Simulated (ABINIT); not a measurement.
# Beyond one shot: CaS (Oldhamite), part 3 of 4

Wanted: G0W0 and self-consistent gaps of CaS (Oldhamite), with the cost of the cycles.

ABINIT 10.8.3; PBE and many-body steps on it, plane waves. Known limits of the many-body steps: not at the basis limit; coarse k mesh.

So far. Step 11 (QSGW, cycle 3): Against the cycle before, the gap moves by +0.019 eV.

The database entry behind the starting cell differs from later determinations by our own check (0.1 to 0.3 % short, probably kX units), so it need not match the best structure at ambient conditions.

## (14) QSGW, cycle 4

This step: QSGW on PBE, plane waves, norm-conserving pseudopotentials.

run.abi reads:

```
acell 3*1.0 Angstrom
rprim 
  -0.000000000000 2.843000000000 2.843000000000
  2.843000000000 -0.000000000000 2.843000000000
  2.843000000000 2.843000000000 -0.000000000000
ntypat 2
znucl 20 16
natom 2
typat 1 2
xred 
  0.000000000000 0.000000000000 0.000000000000
  0.500000000000 0.500000000000 0.500000000000
pp_dirpath "pseudos"
pseudos "Ca.upf, S.upf"
ecut 28
ngkpt 4 4 4
nshiftk 1
shiftk 0 0 0
kptopt 1
chksymbreak 0
istwfk *1
occopt 1
irdwfk 1
optdriver 4
nband 112
gwcalctyp 28
ecutsigx 28
symsigma 0
nkptgw 8
kptgw 
  0.0000000000 0.0000000000 0.0000000000
  0.2500000000 0.0000000000 0.0000000000
  0.5000000000 0.0000000000 0.0000000000
  0.2500000000 0.2500000000 0.0000000000
  0.5000000000 0.2500000000 0.0000000000
  -0.2500000000 0.2500000000 0.0000000000
  0.5000000000 0.5000000000 0.0000000000
  -0.2500000000 0.5000000000 0.2500000000
bdgw 
  1 14
  1 14
  1 14
  1 14
  1 14
  1 14
  1 14
  1 14
ecuteps 6
irdscr 1
ppmodel 1
irdqps 1
rhoqpmix 0.3
indata_prefix "in"
outdata_prefix "out"
tmpdata_prefix "tmp"
```

Run with:

```bash
$ OMP_NUM_THREADS=1 mpirun -n 4 abinit run.abi > log
```

Log:

```text
.Version 10.8.3 of ABINIT. v10.8.2 released Aug 2026.

 Symmetries : space group Fm -3 m (#225); Bravais cF (face-center cubic)
[... echo of the input left out ...]
== DATASET  1 ==================================================================
-   mpi_nproc: 4, omp_nthreads: 1 (-1 if OMP is not activated)

--- !DatasetInfo
iteration_state: {dtset: 1, }
dimensions: {natom: 2, nkpt: 8, mband: 112, nsppol: 1, nspinor: 1, nspden: 1, mpw: 2209, }
cutoff_energies: {ecut:  28.0, pawecutdg:  -1.0, }
[...]
.  kptgw no:  3; Maximum DeltaE = (  -8.378  -0.420) for band index:  1
[...]
.  kptgw no:  7; Maximum DeltaE = (  -8.236  -0.505) for band index:  1
.  kptgw no:  8; Maximum DeltaE = (  -8.377  -0.584) for band index:  1

== END DATASET(S) ==============================================================
================================================================================

 -outvars: echo values of variables after computation  --------
           etotal      0.0000000000E+00
            nband         112
             nkpt           8
          spgroup         225
 [... the other variables as echoed above ...]

 Calculation completed.
```

Wall time 3.6 min (4 MPI ranks of Arm Neoverse V1, shared host); peak memory 1.1 GiB.

Numbers from this step:

| Property | Result |
| --- | --- |
| quasiparticle gap on the mesh | 5.082 eV |
| gap of the density functional on the mesh | 2.353 eV |
| k of the valence top | 0, 0, 0 |
| k of the conduction bottom | 0.5, 0.5, 0 |
| least direct quasiparticle gap on the computed points | 6.022 eV |

Against the cycle before, the gap moves by −0.074 eV.

## (15) Screening, 4×4×4 mesh, 112 bands, screening to 163.3 eV

This step: RPA screening on PBE, plane waves, norm-conserving pseudopotentials.

run.abi reads:

```
acell 3*1.0 Angstrom
rprim 
  -0.000000000000 2.843000000000 2.843000000000
  2.843000000000 -0.000000000000 2.843000000000
  2.843000000000 2.843000000000 -0.000000000000
ntypat 2
znucl 20 16
natom 2
typat 1 2
xred 
  0.000000000000 0.000000000000 0.000000000000
  0.500000000000 0.500000000000 0.500000000000
pp_dirpath "pseudos"
pseudos "Ca.upf, S.upf"
ecut 28
ngkpt 4 4 4
nshiftk 1
shiftk 0 0 0
kptopt 1
chksymbreak 0
istwfk *1
occopt 1
irdwfk 1
optdriver 3
nband 112
ecuteps 6
inclvkb 2
awtr 1
symchi 1
gwcalctyp 28
mbpt_sciss 2.820 eV
nqptdm 1
qptdm 
  0 0 0
indata_prefix "in"
outdata_prefix "out"
tmpdata_prefix "tmp"
```

Log:

```text
.Version 10.8.3 of ABINIT. v10.8.2 released Aug 2026.

 Symmetries : space group Fm -3 m (#225); Bravais cF (face-center cubic)
[... echo of the input left out ...]
== DATASET  1 ==================================================================
-   mpi_nproc: 4, omp_nthreads: 1 (-1 if OMP is not activated)

--- !DatasetInfo
iteration_state: {dtset: 1, }
dimensions: {natom: 2, nkpt: 8, mband: 112, nsppol: 1, nspinor: 1, nspden: 1, mpw: 2209, }
cutoff_energies: {ecut:  28.0, pawecutdg:  -1.0, }
[...]
[... chi0 elements left out ...]
 For q-point:  0.000010 0.000020 0.000030
  dielectric constant =   3.8228
  dielectric constant without local fields =   4.3312

  Average fulfillment of the sum rule on Im[epsilon] for q-point    1 :     81.06  [%]
[... wings left out ...]
== END DATASET(S) ==============================================================
================================================================================

 -outvars: echo values of variables after computation  --------
           etotal      0.0000000000E+00
            nband         112
             nkpt           8
          spgroup         225
 [... the other variables as echoed above ...]

 Calculation completed.
```

It took 4.6 s on 4 MPI ranks; peak memory 0.49 GiB; 18 s of CPU time.

Numbers from this step:

```
ε∞ with local fields, on this mesh, along the program's q direction : 3.823
the same without local fields                                       : 4.331
plasma frequency                                                    : 21.91 eV
plane waves in the screening matrix                                 : 229
```

This screening uses the functional's bands under a rigid shift, the mean opening of the cycle before.

## (16) Screening, 4×4×4 mesh, 112 bands, screening to 163.3 eV

This step: RPA screening on PBE from quasiparticle energies and orbitals, plane waves, norm-conserving pseudopotentials.

run.abi, as its differences from that of step 15:

```diff
@@ -29,7 +29,13 @@
 symchi 1
+irdqps 1
 gwcalctyp 28
-mbpt_sciss 2.820 eV
-nqptdm 1
+nqptdm 7
 qptdm 
-  0 0 0
+  0.2500000000 0.0000000000 0.0000000000
+  0.5000000000 0.0000000000 0.0000000000
+  0.2500000000 0.2500000000 0.0000000000
+  0.5000000000 0.2500000000 0.0000000000
+  -0.2500000000 0.2500000000 0.0000000000
+  0.5000000000 0.5000000000 0.0000000000
+  -0.2500000000 0.5000000000 0.2500000000
 indata_prefix "in"
```

mrgscr.stdin reads:

```
2
merged
q0_SCR
out_SCR
1
```

Run with:

```bash
$ OMP_NUM_THREADS=1 mpirun -n 4 abinit run.abi > log; mrgscr < mrgscr.stdin
```

Log:

```text
.Version 10.8.3 of ABINIT. v10.8.2 released Aug 2026.

 Symmetries : space group Fm -3 m (#225); Bravais cF (face-center cubic)
[... echo of the input left out ...]
== DATASET  1 ==================================================================
-   mpi_nproc: 4, omp_nthreads: 1 (-1 if OMP is not activated)

--- !DatasetInfo
iteration_state: {dtset: 1, }
dimensions: {natom: 2, nkpt: 8, mband: 112, nsppol: 1, nspinor: 1, nspden: 1, mpw: 2209, }
cutoff_energies: {ecut:  28.0, pawecutdg:  -1.0, }
[...]
q-point number  1        q = ( 0.250000, 0.000000, 0.000000) [r.l.u.]
--------------------------------------------------------------------------------
[... chi0 elements left out ...]
  Average fulfillment of the sum rule on Im[epsilon] for q-point    2 :     94.33  [%]

--------------------------------------------------------------------------------
  q-point number  2        q = ( 0.500000, 0.000000, 0.000000) [r.l.u.]
--------------------------------------------------------------------------------
[... chi0 elements left out ...]
  Average fulfillment of the sum rule on Im[epsilon] for q-point    3 :     88.06  [%]

 [... 5 further q-points ...]
```

Elapsed: 18 s, on 4 MPI ranks; peak memory 0.66 GiB.

This step gave:

- plasma frequency: 21.91 eV
- plane waves in the screening matrix: 229

This screening reads the quasiparticle levels of the cycle before.

## (17) QSGW, cycle 5

This step: QSGW on PBE, plane waves, norm-conserving pseudopotentials.

run.abi, as its differences from that of step 16:

```diff
@@ -23,12 +23,10 @@
 irdwfk 1
-optdriver 3
+optdriver 4
 nband 112
-ecuteps 6
-inclvkb 2
-awtr 1
-symchi 1
-irdqps 1
 gwcalctyp 28
-nqptdm 7
-qptdm 
+ecutsigx 28
+symsigma 0
+nkptgw 8
+kptgw 
+  0.0000000000 0.0000000000 0.0000000000
   0.2500000000 0.0000000000 0.0000000000
@@ -40,2 +38,16 @@
   -0.2500000000 0.5000000000 0.2500000000
+bdgw 
+  1 14
+  1 14
+  1 14
+  1 14
+  1 14
+  1 14
+  1 14
+  1 14
+ecuteps 6
+irdscr 1
+ppmodel 1
+irdqps 1
+rhoqpmix 0.3
 indata_prefix "in"
```

Run with:

```bash
$ OMP_NUM_THREADS=1 mpirun -n 4 abinit run.abi > log
```

Log:

```text
.Version 10.8.3 of ABINIT. v10.8.2 released Aug 2026.

 Symmetries : space group Fm -3 m (#225); Bravais cF (face-center cubic)
[... echo of the input left out ...]
== DATASET  1 ==================================================================
-   mpi_nproc: 4, omp_nthreads: 1 (-1 if OMP is not activated)

--- !DatasetInfo
iteration_state: {dtset: 1, }
dimensions: {natom: 2, nkpt: 8, mband: 112, nsppol: 1, nspinor: 1, nspden: 1, mpw: 2209, }
cutoff_energies: {ecut:  28.0, pawecutdg:  -1.0, }
[...]
.  kptgw no:  3; Maximum DeltaE = (   7.579   0.662) for band index:  1
[...]
.  kptgw no:  7; Maximum DeltaE = (   7.262   0.604) for band index:  1
.  kptgw no:  8; Maximum DeltaE = (   7.669   0.603) for band index:  1

== END DATASET(S) ==============================================================
================================================================================

 -outvars: echo values of variables after computation  --------
           etotal      0.0000000000E+00
            nband         112
             nkpt           8
          spgroup         225
 [... the other variables as echoed above ...]

 Calculation completed.
```

The job ended after 3.9 min (4 MPI ranks; peak memory 1.1 GiB).

Numbers from this step:

- quasiparticle gap on the mesh: 5.006 eV
- gap of the density functional on the mesh: 2.353 eV
- k of the valence top: 0, 0, 0
- k of the conduction bottom: 0.5, 0.5, 0
- least direct quasiparticle gap on the computed points: 5.907 eV

Against the cycle before, the gap moves by −0.076 eV.

## (18) Screening, 4×4×4 mesh, 112 bands, screening to 163.3 eV

This step: RPA screening on PBE, plane waves, norm-conserving pseudopotentials.

run.abi reads:

```
acell 3*1.0 Angstrom
rprim 
  -0.000000000000 2.843000000000 2.843000000000
  2.843000000000 -0.000000000000 2.843000000000
  2.843000000000 2.843000000000 -0.000000000000
ntypat 2
znucl 20 16
natom 2
typat 1 2
xred 
  0.000000000000 0.000000000000 0.000000000000
  0.500000000000 0.500000000000 0.500000000000
pp_dirpath "pseudos"
pseudos "Ca.upf, S.upf"
ecut 28
ngkpt 4 4 4
nshiftk 1
shiftk 0 0 0
kptopt 1
chksymbreak 0
istwfk *1
occopt 1
irdwfk 1
optdriver 3
nband 112
ecuteps 6
inclvkb 2
awtr 1
symchi 1
gwcalctyp 28
mbpt_sciss 2.757 eV
nqptdm 1
qptdm 
  0 0 0
indata_prefix "in"
outdata_prefix "out"
tmpdata_prefix "tmp"
```

Log:

```text
.Version 10.8.3 of ABINIT. v10.8.2 released Aug 2026.

 Symmetries : space group Fm -3 m (#225); Bravais cF (face-center cubic)
[... echo of the input left out ...]
== DATASET  1 ==================================================================
-   mpi_nproc: 4, omp_nthreads: 1 (-1 if OMP is not activated)

--- !DatasetInfo
iteration_state: {dtset: 1, }
dimensions: {natom: 2, nkpt: 8, mband: 112, nsppol: 1, nspinor: 1, nspden: 1, mpw: 2209, }
cutoff_energies: {ecut:  28.0, pawecutdg:  -1.0, }
[...]
[... chi0 elements left out ...]
 For q-point:  0.000010 0.000020 0.000030
  dielectric constant =   3.8410
  dielectric constant without local fields =   4.3543

  Average fulfillment of the sum rule on Im[epsilon] for q-point    1 :     80.92  [%]
[... wings left out ...]
== END DATASET(S) ==============================================================
================================================================================

 -outvars: echo values of variables after computation  --------
           etotal      0.0000000000E+00
            nband         112
             nkpt           8
          spgroup         225
 [... the other variables as echoed above ...]

 Calculation completed.
```

It took 4.6 s on 4 MPI ranks; peak memory 0.49 GiB; 18 s of CPU time.

This step gave:

```yaml
eps_infinity_with_local_fields_on_this_mesh_along_the_program_s_q_direction: 3.841
the_same_without_local_fields: 4.354
plasma_frequency: 21.91 eV
plane_waves_in_the_screening_matrix: 229
```

This screening uses the functional's bands under a rigid shift, the mean opening of the cycle before.

## (19) Screening, 4×4×4 mesh, 112 bands, screening to 163.3 eV

This step: RPA screening on PBE from quasiparticle energies and orbitals, plane waves, norm-conserving pseudopotentials.

run.abi, as its differences from that of step 18:

```diff
@@ -29,7 +29,13 @@
 symchi 1
+irdqps 1
 gwcalctyp 28
-mbpt_sciss 2.757 eV
-nqptdm 1
+nqptdm 7
 qptdm 
-  0 0 0
+  0.2500000000 0.0000000000 0.0000000000
+  0.5000000000 0.0000000000 0.0000000000
+  0.2500000000 0.2500000000 0.0000000000
+  0.5000000000 0.2500000000 0.0000000000
+  -0.2500000000 0.2500000000 0.0000000000
+  0.5000000000 0.5000000000 0.0000000000
+  -0.2500000000 0.5000000000 0.2500000000
 indata_prefix "in"
```

mrgscr.stdin is that of step 16.

Run with:

```bash
$ OMP_NUM_THREADS=1 mpirun -n 4 abinit run.abi > log; mrgscr < mrgscr.stdin
```

Log:

```text
.Version 10.8.3 of ABINIT. v10.8.2 released Aug 2026.

 Symmetries : space group Fm -3 m (#225); Bravais cF (face-center cubic)
[... echo of the input left out ...]
== DATASET  1 ==================================================================
-   mpi_nproc: 4, omp_nthreads: 1 (-1 if OMP is not activated)

--- !DatasetInfo
iteration_state: {dtset: 1, }
dimensions: {natom: 2, nkpt: 8, mband: 112, nsppol: 1, nspinor: 1, nspden: 1, mpw: 2209, }
cutoff_energies: {ecut:  28.0, pawecutdg:  -1.0, }
[...]
q-point number  1        q = ( 0.250000, 0.000000, 0.000000) [r.l.u.]
--------------------------------------------------------------------------------
[... chi0 elements left out ...]
  Average fulfillment of the sum rule on Im[epsilon] for q-point    2 :     94.04  [%]

--------------------------------------------------------------------------------
  q-point number  2        q = ( 0.500000, 0.000000, 0.000000) [r.l.u.]
--------------------------------------------------------------------------------
[... chi0 elements left out ...]
  Average fulfillment of the sum rule on Im[epsilon] for q-point    3 :     87.59  [%]

 [... 5 further q-points ...]
```

It took 18 s on 4 MPI ranks; peak memory 0.66 GiB.

Numbers from this step:

```
plasma frequency                    : 21.91 eV
plane waves in the screening matrix : 229
```

This screening reads the quasiparticle levels of the cycle before.

## (20) QSGW, cycle 6

This step: QSGW on PBE, plane waves, norm-conserving pseudopotentials.

run.abi, as its differences from that of step 19:

```diff
@@ -23,12 +23,10 @@
 irdwfk 1
-optdriver 3
+optdriver 4
 nband 112
-ecuteps 6
-inclvkb 2
-awtr 1
-symchi 1
-irdqps 1
 gwcalctyp 28
-nqptdm 7
-qptdm 
+ecutsigx 28
+symsigma 0
+nkptgw 8
+kptgw 
+  0.0000000000 0.0000000000 0.0000000000
   0.2500000000 0.0000000000 0.0000000000
@@ -40,2 +38,16 @@
   -0.2500000000 0.5000000000 0.2500000000
+bdgw 
+  1 14
+  1 14
+  1 14
+  1 14
+  1 14
+  1 14
+  1 14
+  1 14
+ecuteps 6
+irdscr 1
+ppmodel 1
+irdqps 1
+rhoqpmix 0.3
 indata_prefix "in"
```

Run with:

```bash
$ OMP_NUM_THREADS=1 mpirun -n 4 abinit run.abi > log
```

Log:

```text
.Version 10.8.3 of ABINIT. v10.8.2 released Aug 2026.

 Symmetries : space group Fm -3 m (#225); Bravais cF (face-center cubic)
[... echo of the input left out ...]
== DATASET  1 ==================================================================
-   mpi_nproc: 4, omp_nthreads: 1 (-1 if OMP is not activated)

--- !DatasetInfo
iteration_state: {dtset: 1, }
dimensions: {natom: 2, nkpt: 8, mband: 112, nsppol: 1, nspinor: 1, nspden: 1, mpw: 2209, }
cutoff_energies: {ecut:  28.0, pawecutdg:  -1.0, }
[...]
.  kptgw no:  3; Maximum DeltaE = (  -7.777  -0.472) for band index:  1
[...]
.  kptgw no:  7; Maximum DeltaE = (  -7.509  -0.438) for band index:  1
.  kptgw no:  8; Maximum DeltaE = (  -7.949  -0.441) for band index:  1

== END DATASET(S) ==============================================================
================================================================================

 -outvars: echo values of variables after computation  --------
           etotal      0.0000000000E+00
            nband         112
             nkpt           8
          spgroup         225
 [... the other variables as echoed above ...]

 Calculation completed.
```

Elapsed: 3.6 min, on 4 MPI ranks; peak memory 1.1 GiB; 14 min of CPU time.

Numbers from this step:

- quasiparticle gap on the mesh: 4.949 eV
- gap of the density functional on the mesh: 2.353 eV
- k of the valence top: 0, 0, 0
- k of the conduction bottom: 0.5, 0.5, 0
- least direct quasiparticle gap on the computed points: 5.948 eV

Against the cycle before, the gap moves by −0.057 eV.

## (21) Screening, 4×4×4 mesh, 112 bands, screening to 163.3 eV

This step: RPA screening on PBE, plane waves, norm-conserving pseudopotentials.

run.abi reads:

```
acell 3*1.0 Angstrom
rprim 
  -0.000000000000 2.843000000000 2.843000000000
  2.843000000000 -0.000000000000 2.843000000000
  2.843000000000 2.843000000000 -0.000000000000
ntypat 2
znucl 20 16
natom 2
typat 1 2
xred 
  0.000000000000 0.000000000000 0.000000000000
  0.500000000000 0.500000000000 0.500000000000
pp_dirpath "pseudos"
pseudos "Ca.upf, S.upf"
ecut 28
ngkpt 4 4 4
nshiftk 1
shiftk 0 0 0
kptopt 1
chksymbreak 0
istwfk *1
occopt 1
irdwfk 1
optdriver 3
nband 112
ecuteps 6
inclvkb 2
awtr 1
symchi 1
gwcalctyp 28
mbpt_sciss 2.728 eV
nqptdm 1
qptdm 
  0 0 0
indata_prefix "in"
outdata_prefix "out"
tmpdata_prefix "tmp"
```

Log:

```text
.Version 10.8.3 of ABINIT. v10.8.2 released Aug 2026.

 Symmetries : space group Fm -3 m (#225); Bravais cF (face-center cubic)
[... echo of the input left out ...]
== DATASET  1 ==================================================================
-   mpi_nproc: 4, omp_nthreads: 1 (-1 if OMP is not activated)

--- !DatasetInfo
iteration_state: {dtset: 1, }
dimensions: {natom: 2, nkpt: 8, mband: 112, nsppol: 1, nspinor: 1, nspden: 1, mpw: 2209, }
cutoff_energies: {ecut:  28.0, pawecutdg:  -1.0, }
[...]
[... chi0 elements left out ...]
 For q-point:  0.000010 0.000020 0.000030
  dielectric constant =   3.8494
  dielectric constant without local fields =   4.3651

  Average fulfillment of the sum rule on Im[epsilon] for q-point    1 :     80.85  [%]
[... wings left out ...]
== END DATASET(S) ==============================================================
================================================================================

 -outvars: echo values of variables after computation  --------
           etotal      0.0000000000E+00
            nband         112
             nkpt           8
          spgroup         225
 [... the other variables as echoed above ...]

 Calculation completed.
```

Elapsed: 4.6 s, on 4 MPI ranks; peak memory 0.49 GiB.

This step gave:

```yaml
eps_infinity_with_local_fields_on_this_mesh_along_the_program_s_q_direction: 3.849
the_same_without_local_fields: 4.365
plasma_frequency: 21.91 eV
plane_waves_in_the_screening_matrix: 229
```

This screening uses the functional's bands under a rigid shift, the mean opening of the cycle before.

(Part 3 of 4 ends here.)

[Paths, hosts, dates, memory and timing lines, banners, echoed tables and standing remarks are left out of the program output.]

[Logs are printed without paths, hosts, clocks, repeated set-up lines and the standing remarks that a program may print on its own settings, such as how far it seeks lower states.]

[Runs of the session that timed out or met a known fault of the program may be left out.]

[Hosts, paths, dates, database ids (printed as entryN), source tags and the programs' standing remarks are cut or masked in the printed files.]

[G0W0 gaps are taken among the corrected bands and points alone; a level outside them can change the order at an edge.]

[Where the unnamed code stands beside ABINIT at settings called matched, ABINIT's density can come from a denser mesh and the files from another edition; pairs whose starting gaps differed by over 0.03 eV were left out, so agreement reads better than it is.]
